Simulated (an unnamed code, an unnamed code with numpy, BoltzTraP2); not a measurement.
# Ba2NF: deformation potentials from strained cells, part 2 of 2

What does a small strain do to the gap and valleys of Ba2NF? The cell was relaxed beforehand at this level; its volume lies 8.5 % under that of the starting entry.

unnamed code; DFT LDA, scalar-relativistic, plane waves, PAW.

So far. Step 5 (Strained cell: uniform, -0.5 %): The pressure is 0.96 GPa.

## (8) Strained cell: along z, +0.5 %

A stretch along z gives the potentials and stresses for that axis.

The cell differs from the one that the last finished run ended in (a 6.854 → 6.887 Å, b 6.854 → 6.887 Å, c 6.857 → 6.887 Å).

File input.yaml:

```yaml
crystal:
  lattice:
    - [1.9525639864, 1.1273133432, 6.5076250435]
    - [-1.9525639864, 1.1273133432, 6.5076250435]
    - [0.0, -2.2546266864, 6.5076250435]
  atoms:
    - { symbol: Ba, position: [0.756701176, 0.756701176, 0.756701176] }
    - { symbol: Ba, position: [0.243298824, 0.243298824, 0.243298824] }
    - { symbol: "N", position: [0.5, 0.5, 0.5] }
    - { symbol: F, position: [1.0, 0.0, 0.0] }
kpoints:
  mp_grid: { grid: [6, 6, 6] }
hamiltonian:
  xc: lda
scf:
  occupations: { method: gaussian, width: 0.01 }
  n_extra_bands: 7
output:
  forces: true
  stress: true
  eigenvalues: true
  eigenstates:
    kpoints:
      - [0.0, 0.5, 0.5]
      - [0.5, 0.0, 0.5]
      - [0.5, 0.5, 0.0]
      - [0.0, 0.5, 0.5]
      - [0.5, 0.0, 0.5]
      - [0.5, 0.5, 0.0]
  write_potential: true
  volumetric_format: npy
relax:
  adjacent_minimum: "off"
  f_tol: 0.002
  max_steps: 30
```

Launch:

```bash
$ dft run input.yaml --threads 2 --pin off --max-ram 5120MiB --backend cpu --events-out ev --progress --plain --runs-dir out
```

Numbers of over 12 decimals in the logs are rounded to 6 here.

Output:

```text
[...]
Crystal: 4 atoms, lattice volume = 85.946 Å³
Basis set: ecut = 420 eV, 1725 PW (Γ), FFT grids on a1−a2, a2, −a2+a3
Bands: 23, of which v1, the nominal top of the filled ones, is band 16 counted from 1 (15 counted from 0)
Symmetry: 12 space group operations
[...]
k-points: 32 of 216
[...]
--- Relaxed structure (4 steps of the walk, 3 accepted, 0 SCFs on fresh bases) ---
  F+E_penalty+E_count = -12731.40262568 eV   max|allowed force component| = 1.449e-3 eV/Å
  atoms:
    - { symbol: Ba, position: [0.756923, 0.756923, 0.756923] }
    - { symbol: Ba, position: [0.243077, 0.243077, 0.243077] }
    - { symbol: N, position: [0.5, 0.5, 0.500000] }
    - { symbol: F, position: [1.0, 5.551115123125783e-17, -5.551115123125783e-17] }
[key lines of the parts left out:]
SCF converged after 6 iterations
Free energy (F): -12731.402626 eV
Fermi energy:    9.699082 eV
P = ⅓ Tr σ = -0.2770 GPa (-2.770 kbar)
```

It took 7.3 s on 2 threads of Arm Neoverse V2, shared host; peak memory 0.37 GiB.

From the run's Fermi level; bands 1 to 16 are filled. Levels at the listed points:

```tsv
k1	k2	k3	band 14 (eV)	band 15 (eV)	band 16 (eV)	band 17 (eV)	band 18 (eV)	band 19 (eV)
0	0.5	0.5	-1.19	-0.5842	-0.3696	0.3696	3.443	3.989
0.5	0	0.5	-1.19	-0.5842	-0.3696	0.3696	3.443	3.989
0.5	0.5	0	-1.19	-0.5842	-0.3696	0.3696	3.443	3.989
0	0.5	0.5	-1.19	-0.5842	-0.3696	0.3696	3.443	3.989
0.5	0	0.5	-1.19	-0.5842	-0.3696	0.3696	3.443	3.989
0.5	0.5	0	-1.19	-0.5842	-0.3696	0.3696	3.443	3.989
```

## (9) Strained cell: along z, -0.5 %

The opposite sign, so that central differences cancel the even orders.

The cell differs from the one that the last finished run ended in (a 6.887 → 6.826 Å, b 6.887 → 6.826 Å, c 6.887 → 6.826 Å, α 32.9 → 33.2°, β 32.9 → 33.2°, γ 32.9 → 33.2°).

input.yaml, as its differences from that of step 8:

```diff
@@ -2,5 +2,5 @@
   lattice:
-    - [1.9525639864, 1.1273133432, 6.5076250435]
-    - [-1.9525639864, 1.1273133432, 6.5076250435]
-    - [0.0, -2.2546266864, 6.5076250435]
+    - [1.9525639864, 1.1273133432, 6.4428725555]
+    - [-1.9525639864, 1.1273133432, 6.4428725555]
+    - [0.0, -2.2546266864, 6.4428725555]
   atoms:
```

Output:

```text
[...]
Crystal: 4 atoms, lattice volume = 85.090 Å³
Basis set: ecut = 420 eV, 1701 PW (Γ), FFT grids on a1−a2, a2, −a2+a3
Bands: 23, of which v1, the nominal top of the filled ones, is band 16 counted from 1 (15 counted from 0)
Symmetry: 12 space group operations
[...]
k-points: 32 of 216
[...]
--- Relaxed structure (4 steps of the walk, 3 accepted, 0 SCFs on fresh bases) ---
  F+E_penalty+E_count = -12731.40260543 eV   max|allowed force component| = 1.187e-3 eV/Å
  atoms:
    - { symbol: Ba, position: [0.756501, 0.756501, 0.756501] }
    - { symbol: Ba, position: [0.243499, 0.243499, 0.243499] }
    - { symbol: N, position: [0.500000, 0.500000, 0.500000] }
    - { symbol: F, position: [1.0, 5.551115123125783e-17, 0.0] }
[key lines of the parts left out:]
SCF converged after 6 iterations
Free energy (F): -12731.402605 eV
Fermi energy:    9.817729 eV
P = ⅓ Tr σ = 0.2873 GPa (2.873 kbar)
```

Elapsed: 7.3 s, on 2 threads; peak memory 0.37 GiB.

From the run's Fermi level; bands 1 to 16 are filled. Levels at the listed points:

```tsv
k1	k2	k3	band 14 (eV)	band 15 (eV)	band 16 (eV)	band 17 (eV)	band 18 (eV)	band 19 (eV)
0	0.5	0.5	-1.182	-0.5812	-0.3475	0.3475	3.462	4.052
0.5	0	0.5	-1.182	-0.5812	-0.3475	0.3475	3.462	4.052
0.5	0.5	0	-1.182	-0.5812	-0.3475	0.3475	3.462	4.052
0	0.5	0.5	-1.182	-0.5812	-0.3475	0.3475	3.462	4.052
0.5	0	0.5	-1.182	-0.5812	-0.3475	0.3475	3.462	4.052
0.5	0.5	0	-1.182	-0.5812	-0.3475	0.3475	3.462	4.052
```

## (10) Deformation potentials

Levels of different cells share no zero. Differences between bands need none; single edges are taken against no reference.

This step: DFT LDA, scalar-relativistic, plane waves, PAW (unnamed code with numpy post-processing).

This step gave:

```yaml
modulus_for_uniform_scaling_voigt: 61.6 GPa
longitudinal_constants: 105.9, 105.9, 80.7 GPa, along x, y and z of the run's Cartesian frame, ions relaxed
volume_deformation_potential_of_the_gap: 2.543 eV, dE_gap/dlnV
```

Central differences at +-0.005; hydro per unit volume strain; mean over a degenerate set; potential at the nuclei: smooth potential under a Gaussian of 0.2 Å, mean over atoms; neither reference gives absolute potentials. Deformation, by row:

```tsv
strain	band	point	kx (Å⁻¹)	ky (Å⁻¹)	kz (Å⁻¹)	dE/d(strain), from the electrostatic potential at the nuclei (eV)	the same from the deepest semicore band (eV)	lowest branch less the mean (eV)	highest branch less the mean (eV)
hydro	conduction	F	0.804	0.464	-0.323	-	-	-	-
hydro	valence	F	0.804	0.464	-0.323	-	-	-	-
xx	conduction	F	0.804	0.464	-0.323	-	-	-	-
xx	valence	F	0.804	0.464	-0.323	-	-	-	-
zz	conduction	F	0.804	0.464	-0.323	-	-	-	-
zz	valence	F	0.804	0.464	-0.323	-	-	-	-
```

One per cent more volume, by uniform scaling, moves the gap of 0.72 eV by +25 meV.

## (11) Results

```
modulus for uniform scaling (Voigt)     : 61.6 GPa
longitudinal constants                  : 105.9, 105.9, 80.7 GPa, along x, y and z of the run's Cartesian frame, ions relaxed
volume deformation potential of the gap : 2.543 eV, dE_gap/dlnV
```

In words: The gap changes by 2.54 eV per unit of uniform volume strain; no pressure coefficient is given, since the simple scheme used here fails for monoclinic and triclinic cells, for very soft cells and where levels near the edge can cross. Uniform shrinking of the cell narrows the gap. Differences between bands need no reference. Shifts of a single edge depend on the reference, and the one used here is not absolute. Spin–orbit coupling is left out, which can shift and split bands of the heavier elements. A zone-centre mode is imaginary: this structure is unstable and would distort. Heavy hole masses rest on level differences of a few meV, which the changing plane-wave count disturbs at this cutoff; they can be off by a quarter.

[Launcher and loader lines and one remark on files are left out of these logs.]

[Logs are printed without paths, hosts, clocks, repeated set-up lines and the standing remarks that a program may print on its own settings, such as how far it seeks lower states.]

[Hosts, paths, dates, database ids (printed as entryN), source tags and the programs' standing remarks are cut or masked in the printed files.]
